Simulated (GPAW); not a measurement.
Computed I K edges (GPAW, LDA, full core hole (charged cell), supercells with 6.9 to 7.9 Å between holes, Gaussian full width 10.6 eV) of these absorbers are given in random order:
A. AgI (F-43m): 4 Ag at 2.80 Å (tetrahedral, site symmetry -43m)
B. AgI (Fm-3m): 6 Ag at 3.03 Å (octahedral, site symmetry m-3m)
C. Ag3SI (Pm-3m): 12 Ag at 3.46 Å (cuboctahedral, site symmetry m-3m)

Energy from each zero; mean of 1 over the first 20 eV.

| E (eV) | spectrum 1 | spectrum 2 | spectrum 3 |
| --- | --- | --- | --- |
| -2.0 | 0.32 | 0.30 | 0.33 |
| -1.4 | 0.37 | 0.35 | 0.39 |
| -0.8 | 0.43 | 0.42 | 0.45 |
| -0.2 | 0.49 | 0.49 | 0.52 |
| 0.4 | 0.55 | 0.56 | 0.58 |
| 1.0 | 0.61 | 0.63 | 0.65 |
| 1.6 | 0.67 | 0.70 | 0.71 |
| 2.2 | 0.72 | 0.77 | 0.78 |
| 2.8 | 0.77 | 0.84 | 0.84 |
| 3.4 | 0.81 | 0.90 | 0.89 |
| 4.0 | 0.84 | 0.95 | 0.93 |
| 4.6 | 0.87 | 1.00 | 0.97 |
| 5.2 | 0.89 | 1.04 | 1.00 |
| 5.8 | 0.90 | 1.06 | 1.03 |
| 6.4 | 0.91 | 1.08 | 1.05 |
| 7.0 | 0.92 | 1.09 | 1.06 |
| 7.6 | 0.92 | 1.09 | 1.06 |
| 8.2 | 0.93 | 1.09 | 1.07 |
| 8.8 | 0.93 | 1.07 | 1.07 |
| 9.4 | 0.94 | 1.06 | 1.07 |
| 10.0 | 0.95 | 1.04 | 1.06 |
| 10.6 | 0.97 | 1.03 | 1.06 |
| 11.2 | 0.99 | 1.02 | 1.06 |
| 11.8 | 1.02 | 1.01 | 1.06 |
| 12.4 | 1.04 | 1.00 | 1.06 |
| 13.0 | 1.08 | 1.00 | 1.06 |
| 13.6 | 1.11 | 1.00 | 1.06 |
| 14.2 | 1.14 | 1.01 | 1.06 |
| 14.8 | 1.18 | 1.02 | 1.07 |
| 15.4 | 1.21 | 1.04 | 1.07 |
| 16.0 | 1.24 | 1.06 | 1.08 |
| 16.6 | 1.27 | 1.08 | 1.08 |
| 17.2 | 1.29 | 1.10 | 1.08 |
| 17.8 | 1.31 | 1.13 | 1.09 |
| 18.4 | 1.33 | 1.16 | 1.09 |
| 19.0 | 1.34 | 1.18 | 1.10 |
| 19.6 | 1.34 | 1.21 | 1.10 |
| 20.2 | 1.35 | 1.23 | 1.11 |
| 20.8 | 1.34 | 1.25 | 1.11 |
| 21.4 | 1.33 | 1.27 | 1.11 |
| 22.0 | 1.32 | 1.29 | 1.12 |
| 22.6 | 1.31 | 1.30 | 1.12 |
| 23.2 | 1.29 | 1.31 | 1.13 |
| 23.8 | 1.27 | 1.32 | 1.13 |
| 24.4 | 1.25 | 1.32 | 1.14 |
| 25.0 | 1.23 | 1.32 | 1.14 |
| 25.6 | 1.21 | 1.31 | 1.15 |
| 26.2 | 1.19 | 1.30 | 1.15 |
| 26.8 | 1.18 | 1.28 | 1.16 |
| 27.4 | 1.16 | 1.27 | 1.16 |
| 28.0 | 1.15 | 1.25 | 1.16 |
| 28.6 | 1.13 | 1.23 | 1.17 |
| 29.2 | 1.12 | 1.21 | 1.17 |
| 29.8 | 1.11 | 1.19 | 1.17 |
| 30.4 | 1.11 | 1.17 | 1.17 |
| 31.0 | 1.10 | 1.15 | 1.16 |
| 31.6 | 1.10 | 1.13 | 1.16 |

The database entry behind the starting cell differs from later determinations by our own check (about 0.3 % short), so it need not match the best structure at ambient conditions.

**Question.** Which spectrum belongs to which crystal?

Spectrum 1 is C (maxima 20.0 eV (1.35) above its zero). Spectrum 2 is B (maxima 7.4 eV (1.09) and 24.2 eV (1.32) above its zero). Spectrum 3 is A (maxima no clear maximum above its zero). After the best relative shift (up to 4 eV allowed) the most alike pair, AgI (Fm-3m) and AgI (F-43m), differs by 8 % r.m.s., the least alike, Ag3SI (Pm-3m) and AgI (F-43m), by 12 %. Between 0 and 27 eV on the axis shown, these two part most near 19.4 eV, where Ag3SI (Pm-3m) is higher by 0.2.

The script folds with a Gaussian, whereas the core hole's own line is a Lorentzian, so the onset is too steep and the first peak too high. Lifetime broadening is put in by hand, and intensities beyond about 20 eV depend on it. The structures are entries of the Crystallography Open Database, used as given.

Measured cost of this study's runs, whether or not they are used above (GPAW, LDA, cutoff 430 eV), on shared hosts:

| run | formula | atoms | k-mesh | spectrum's k-mesh | empty bands | core hole | hardware | runs | wall time |
| --- | --- | --- | --- | --- | --- | --- | --- | --- | --- |
| SCF | Ag3SI | 5 | 5×5×5 | – | – | – | 4 MPI ranks of Intel Xeon Platinum 8375C at 2.90GHz (Ice Lake) | 1 | 8.1 s |
| SCF | Ag3SI | 10 | 4×4×4 | – | – | – | 4 MPI ranks of Intel Xeon Platinum 8375C at 2.90GHz (Ice Lake) | 1 | 19 s |
| core-level spectrum | Ag3SI | 10 | 4×4×4 | 4×4×4 | 142 | FCH | 4 MPI ranks of Intel Xeon Platinum 8375C at 2.90GHz (Ice Lake) | 1 | 45 s |
| SCF | AgI | 2 | 7×7×7 | – | – | – | 4 MPI ranks of Arm Neoverse V2 | 2 | 4.5 to 5.4 s each |
| SCF | AgI | 12 | 2×2×2 | – | – | – | 4 MPI ranks of Arm Neoverse V2 | 2 | 22 s each |
| core-level spectrum | AgI | 12 | 2×2×2 | 2×2×2 | 202 | FCH | 4 MPI ranks of Arm Neoverse V2 | 1 | 2.3 min |
| SCF | AgI | 12 | 3×3×3 | – | – | – | 4 MPI ranks of Arm Neoverse V2 | 1 | 60 s |
| core-level spectrum | AgI | 12 | 3×3×3 | 3×3×3 | 244 | FCH | 4 MPI ranks of Arm Neoverse V2 | 1 | 5.4 min |

[Hosts, paths, dates, database ids (printed as entryN), source tags and the programs' standing remarks are cut or masked in the printed files.]
